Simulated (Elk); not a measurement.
## Polar Kerr effect of MnRh

Aim: the polar Kerr rotation of MnRh from the optical conductivity tensor.

Calculated with Elk 11.2.3 (patched build); PBE; all-electron APW+lo, Dirac cores, scalar-relativistic bands with second-variational spin-orbit coupling.

## Step 1: The starting structure

The structure is tetragonal, space group P4/mmm (No. 123). Conventional cell: a = 2.779 Å, b = 2.779 Å, c = 3.560 Å, α = 90.00°, β = 90.00°, γ = 90.00°. Nearest to Mn lie 8 Rh at 2.65 Å and 4 Mn at 2.78 Å. Nearest to Rh lie 8 Mn at 2.65 Å and 4 Rh at 2.78 Å. Farther neighbours are not listed.

Coordinates:

```cif
data_structure
_symmetry_space_group_name_H-M 'P 1'
_symmetry_Int_Tables_number 1
_cell_length_a 2.7789
_cell_length_b 2.7789
_cell_length_c 3.5600
_cell_angle_alpha 90.000
_cell_angle_beta 90.000
_cell_angle_gamma 90.000
_cell_volume 27.49
loop_
_atom_site_label
_atom_site_type_symbol
_atom_site_fract_x
_atom_site_fract_y
_atom_site_fract_z
_atom_site_occupancy
Mn1 Mn 0.00000 0.00000 0.00000 1
Rh2 Rh 0.50000 0.50000 0.50000 1
```

## Step 2: Self-consistent run

In a ferromagnet the Kerr effect comes from exchange splitting and spin–orbit coupling together. The parallel order is imposed here; no other order was tried.

In this input [001] lies along z, the axis of the moments and of the light.

Moments are seeded by fields in the spheres (the last three columns under atoms), set against the wanted direction and reduced each loop.

Contents of elk.in:

```
tasks
  0
  15

xctype
  20

rgkmax
  7.0

nempty
  14

swidth
  0.005

reducebf
  0.5

epsengy
  1e-05

maxscl
  100

lmaxi
  3

spinpol
  .true.

spinorb
  .true.

cmagz
  .true.

sppath
  './'

avec
  5.25141595829 0.00000000000 0.00000000000
  0.00000000000 5.25141595829 0.00000000000
  0.00000000000 0.00000000000 6.72742500367

atoms
  2
  'Mn.in'
  1
  0.0000000000 0.0000000000 0.0000000000   0.000000 0.000000 -0.105000
  'Rh.in'
  1
  0.5000000000 0.5000000000 0.5000000000   0.000000 0.000000 0.000000

ngridk
  10 10 10
```

On the command line:

```bash
OMP_NUM_THREADS=2 elk
```

Numbers of over 12 decimals in the logs are rounded to 6 here.

What it wrote:

```text
Warning(chksvso): spin-orbit splittings by the second variation are low [figures from our tests cut]: local-orbitals by j (lorbdm 7 and 8, zora) mend levels alone

--- INFO.OUT ---
┌─────────────────────────┐
│ Elk code version 11.2.3 │
└─────────────────────────┘

All units are atomic (Hartree, Bohr, etc.)

┌─────────────────────────────────────────────────┐
│ Ground-state run starting from atomic densities │
└─────────────────────────────────────────────────┘

Lattice vectors :
   5.251415958       0.000000000       0.000000000
   0.000000000       5.251415958       0.000000000
   0.000000000       0.000000000       6.727425004

Species : 1 (Mn)
 parameters loaded from : Mn.in
 name : manganese
 nuclear charge    :   -25.00000000
 electronic charge :    25.00000000
 atomic mass :    100145.9370
 muffin-tin radius :    2.380950730
 number of radial points in muffin-tin :    993
 inner part over the whole radius :   0.9977179138E-02
 number on inner part of muffin-tin    :    700
 approximate nuclear radius :   0.7074591925E-04
 number of mesh points to nuclear radius :    330
 atomic positions (lattice), magnetic fields (Cartesian) :
  1 :   0.00000000  0.00000000  0.00000000    0.00000000  0.00000000 -0.10500000

Species : 2 (Rh)
 parameters loaded from : Rh.in
 name : rhodium
 nuclear charge    :   -45.00000000
 electronic charge :    45.00000000
 atomic mass :    187585.2511
 muffin-tin radius :    2.579363290
 number of radial points in muffin-tin :   1193
 inner part over the whole radius :   0.9954539932E-02
 number on inner part of muffin-tin    :    849
 approximate nuclear radius :   0.8524867730E-04
 number of mesh points to nuclear radius :    423
 atomic positions (lattice), magnetic fields (Cartesian) :
  1 :   0.50000000  0.50000000  0.50000000    0.00000000  0.00000000  0.00000000

Total number of atoms per unit cell :    2
Total muffin-tin volume :    128.4209142
 ratio of muffin-tin to unit cell volume :   0.6922039181

Spin treatment :
 spin-polarised
 spin-orbit coupling
 global magnetic field (Cartesian) :    0.000000000       0.000000000       0.000000000
 collinear magnetisation in z-direction

Number of Bravais lattice symmetries :   16
Number of crystal symmetries         :    8
Crystal has inversion symmetry
Real symmetric eigensolver will be used

k-point grid :     10    10    10
k-point offset :    0.000000000       0.000000000       0.000000000
k-point set is reduced with full crystal symmetry group
Total number of k-points :      162

Muffin-tin radius times maximum |G+k| :    7.000000000
 using average radius
Maximum |G+k| for APW functions       :    2.822401958
Maximum (1/2)|G+k|²                   :    3.982976405
Maximum |G| for potential and density :    12.00000000
Constant for pseudocharge density :    8
 order of it for each species :   15  15
 order of it for pair densities of each species (exact exchange by exxq0 0: 15) :    9  11
Radial integration step length :    1

G-vector grid sizes :     21    21    27
Number of G-vectors :     5389

Maximum angular momentum used for
 APW functions            :    8
 outer part of muffin-tin :    6
 inner part of muffin-tin :    3

Number of empty states         :     28
Total number of valence states :     90
Total number of core states    :     38

Third-order local-orbitals added for an l without core states : T
Total number of local-orbitals :     41

Exchange-correlation functional :     20     0     0
 Perdew-Burke-Ernzerhof, Phys. Rev. Lett. 77, 3865 (1996)
 gradient requirement :    1
 generalised gradient approximation (GGA)

Smearing type :    3
 Fermi-Dirac
Smearing width :   0.5000000000E-02
Effective electronic temperature (K) :    1578.875124

Mixing type :    3
 Broyden mixing, J. Phys. A: Math. Gen. 17, L317 (1984)

Kohn-Sham potential initialised from atomic data

┌──────────────────────────────┐
│ Self-consistent loop started │
└──────────────────────────────┘

┌─────────────────┐
│ Loop number : 1 │
└─────────────────┘

Energies :
 Fermi                       :     0.208207
 sum of occupied eigenvalues :     -3535.3167856875
 electron kinetic            :      6153.0667501571
 core electron kinetic       :      5891.5311042845
 Coulomb                     :     -11905.753268568
 Coulomb potential           :     -9452.1453896937
 nuclear-nuclear             :     -815.09414683917
 electron-nuclear            :     -12757.523253680
 Hartree                     :      1666.8641319505
 Madelung                    :     -7179.6805737213
 xc potential                :     -236.13702106174
 xc effective B-field        :    -0.86912022551024E-01
 external B-field            :      0.000000
 exchange                    :     -187.27250508188
 correlation                 :     -3.546581
 electron entropic           :    -0.66895081542703E-02
 total energy                :     -5943.5122944641
 (external B-field energy excluded from total)

Density of states at Fermi energy :    80.64896133
 (states/Hartree/unit cell)

Estimated indirect band gap :   0.2595777192E-03
 from k-point 156 to k-point 69
Estimated direct band gap   :   0.1884722783E-02
 at k-point 57

Charges :
 core                        :    38.00000000
 valence                     :    32.00000000
 interstitial                :    2.300181075
 muffin-tins (core leakage)
  species : 1 (Mn)
   atom 1                    :    24.98908967     ( -0.2242178070E-06)
  species : 2 (Rh)
   atom 1                    :    42.71072925     ( -0.3164790101E-06)
 total in muffin-tins        :    67.69981892
 total calculated charge     :    70.00081058
 total charge                :    70.00000000
 error                       :   0.8105784299E-03

Moments :
 interstitial                :  -0.2022620976E-01
 muffin-tins
  species : 1 (Mn)
   atom 1                    :    2.115851689
  species : 2 (Rh)
   atom 1                    :  -0.6258925191E-01
 total in muffin-tins        :    2.053262437
 total moment                :    2.033036227

[... earlier loops left out ...]

┌──────────────────┐
│ Loop number : 25 │
└──────────────────┘

Energies :
 Fermi                       :     0.328120
 sum of occupied eigenvalues :     -3529.2830864691
 electron kinetic            :      6160.9124096506
 core electron kinetic       :      5891.2647597179
 Coulomb                     :     -11913.521213028
 Coulomb potential           :     -9441.0360907317
 nuclear-nuclear             :     -815.09414683917
 electron-nuclear            :     -12784.814257801
 Hartree                     :      1686.3871916122
 Madelung                    :     -7193.0031676625
 xc potential                :     -248.95952821414
 xc effective B-field        :    -0.199877
 external B-field            :      0.000000
 exchange                    :     -187.77394321507
 correlation                 :     -3.538505
 electron entropic           :    -0.56710385556382E-02
 total energy                :     -5943.9269224394
 (external B-field energy excluded from total)

Density of states at Fermi energy :    69.01921395
 (states/Hartree/unit cell)

Estimated indirect band gap :   0.2348816654E-03
 from k-point 138 to k-point 33
Estimated direct band gap   :   0.3342793216E-02
 at k-point 59

Charges :
 core                        :    38.00000000
 valence                     :    32.00000000
 interstitial                :    2.019900953
 muffin-tins (core leakage)
  species : 1 (Mn)
   atom 1                    :    23.80533079     ( -0.2242176009E-06)
  species : 2 (Rh)
   atom 1                    :    44.17476826     ( -0.3173810477E-06)
 total in muffin-tins        :    67.98009905
 total calculated charge     :    70.00070693
 total charge                :    70.00000000
 error                       :   0.7069288548E-03

Moments :
 interstitial                :   0.6557785285E-01
 muffin-tins
  species : 1 (Mn)
   atom 1                    :    3.231277343
  species : 2 (Rh)
   atom 1                    :   0.6862061488E-01
 total in muffin-tins        :    3.299897958
 total moment                :    3.365475811

┌──────────────────────────────┐
│ Self-consistent loop stopped │
└──────────────────────────────┘

Wrote STATE.OUT
```

Elapsed: 44 min, on 2 threads of Intel Xeon at 2.70GHz, shared host; peak memory 0.24 GiB.

Numbers from this step:

```
density of states at the Fermi level : 2.536 states/eV/cell
moment between the spheres           : 0.06558 μB
magnetization                        : 3.365 μB
final state                          : ferromagnetic
largest moment                       : 3.231 μB
```

After 25 cycles the largest moment stands at 3.23 μB.

Orbital moment <L> in the sphere by atom:

```tsv
atom	x (μB)	y (μB)	z (μB)	size
Mn1	0.0000	0.0000	0.0268	0.0268
Rh2	0.0000	0.0000	-0.0155	0.0155
```

## Step 3: States and momentum matrix elements on a finer mesh

Optical spectra need more k points than the density, so the states are solved once on a finer mesh in the saved potential.

elk.in: that of step 2 with these lines changed.

```diff
@@ -1,4 +1,4 @@
 tasks
-  0
-  15
+  1
+  120
 
@@ -23,3 +23,3 @@
 maxscl
-  100
+  1
 
@@ -49,3 +49,3 @@
   1
-  0.0000000000 0.0000000000 0.0000000000   0.000000 0.000000 -0.105000
+  0.0000000000 0.0000000000 0.0000000000   0.000000 0.000000 -0.000105
   'Rh.in'
@@ -55,2 +55,2 @@
 ngridk
-  10 10 10
+  14 14 11
```

On the command line:

```bash
OMP_NUM_THREADS=2 elk
```

What it wrote:

```text
Warning(chksvso): spin-orbit splittings by the second variation are low [figures from our tests cut]: local-orbitals by j (lorbdm 7 and 8, zora) mend levels alone

--- INFO.OUT ---
┌─────────────────────────┐
│ Elk code version 11.2.3 │
└─────────────────────────┘

All units are atomic (Hartree, Bohr, etc.)

┌──────────────────────────────────────────┐
│ Ground-state run resuming from STATE.OUT │
└──────────────────────────────────────────┘

Lattice vectors :
   5.251415958       0.000000000       0.000000000
   0.000000000       5.251415958       0.000000000
   0.000000000       0.000000000       6.727425004

Species : 1 (Mn)
 muffin-tin radius :    2.380950730
 atomic positions (lattice), magnetic fields (Cartesian) :
  1 :   0.00000000  0.00000000  0.00000000    0.00000000  0.00000000  0.00000000

Species : 2 (Rh)
 muffin-tin radius :    2.579363290
 atomic positions (lattice), magnetic fields (Cartesian) :
  1 :   0.50000000  0.50000000  0.50000000    0.00000000  0.00000000  0.00000000

Total number of atoms per unit cell :    2
Total muffin-tin volume :    128.4209142
 ratio of muffin-tin to unit cell volume :   0.6922039181

Spin treatment :
 spin-polarised
 spin-orbit coupling
 global magnetic field (Cartesian) :    0.000000000       0.000000000       0.000000000
 collinear magnetisation in z-direction

Number of Bravais lattice symmetries :   16
Number of crystal symmetries         :    8
Crystal has inversion symmetry
Real symmetric eigensolver will be used

k-point grid :     14    14    11
k-point offset :    0.000000000       0.000000000       0.000000000
k-point set is reduced with full crystal symmetry group
Total number of k-points :      306

Muffin-tin radius times maximum |G+k| :    7.000000000
[...]
└─────────────────┘

Reached self-consistent loops maximum

Energies :
 Fermi                       :     0.327994
 sum of occupied eigenvalues :     -3529.2830619807
 electron kinetic            :      6160.9063960762
 core electron kinetic       :      5891.2649080325
 Coulomb                     :     -11913.515416215
 Coulomb potential           :     -9441.0524698596
 nuclear-nuclear             :     -815.09414683917
 electron-nuclear            :     -12784.788835774
 Hartree                     :      1686.3675663990
 Madelung                    :     -7192.9891812847
 xc potential                :     -248.93680677237
 xc effective B-field        :    -0.200467
 external B-field            :      0.000000
 exchange                    :     -187.77348962545
 correlation                 :     -3.538484
 electron entropic           :    -0.56647312211211E-02
 total energy                :     -5943.9266580334
 (external B-field energy excluded from total)

Density of states at Fermi energy :    68.99645490
 (states/Hartree/unit cell)

Estimated indirect band gap :   0.9081682275E-05
 from k-point 93 to k-point 245
Estimated direct band gap   :   0.8344198659E-03
 at k-point 161

Charges :
 core                        :    38.00000000
 valence                     :    32.00000000
 interstitial                :    2.020554338
 muffin-tins (core leakage)
  species : 1 (Mn)
   atom 1                    :    23.80537605     ( -0.2242180326E-06)
  species : 2 (Rh)
   atom 1                    :    44.17406961     ( -0.3173810974E-06)
 total in muffin-tins        :    67.97944566
 total calculated charge     :    70.00073932
 total charge                :    70.00000000
 error                       :   0.7393192457E-03

Moments :
 interstitial                :   0.6731549180E-01
 muffin-tins
  species : 1 (Mn)
   atom 1                    :    3.235867506
  species : 2 (Rh)
   atom 1                    :   0.7643560702E-01
 total in muffin-tins        :    3.312303113
 total moment                :    3.379618605

┌──────────────────────────────┐
│ Self-consistent loop stopped │
└──────────────────────────────┘
```

Run time: 3.4 min. Hardware: 2 threads; peak memory 0.27 GiB; 6.7 min of CPU time.

Numbers from this step:

```yaml
magnetization: 3.380 μB
largest_moment: 3.236 μB
```

(Part 1 of 2 ends here.)

[Logs and program files are shortened in this print: banners, set-up blocks, solver, clock and traceback lines can be left out without a mark of their own.]

[Logs are printed without paths, hosts, clocks, repeated set-up lines and the standing remarks that a program may print on its own settings, such as how far it seeks lower states.]

[Hosts, paths, dates, database ids (printed as entryN), source tags and the programs' standing remarks are cut or masked in the printed files.]

[Where a cell is said to come from a database of computed structures, the database is the Materials Project.]
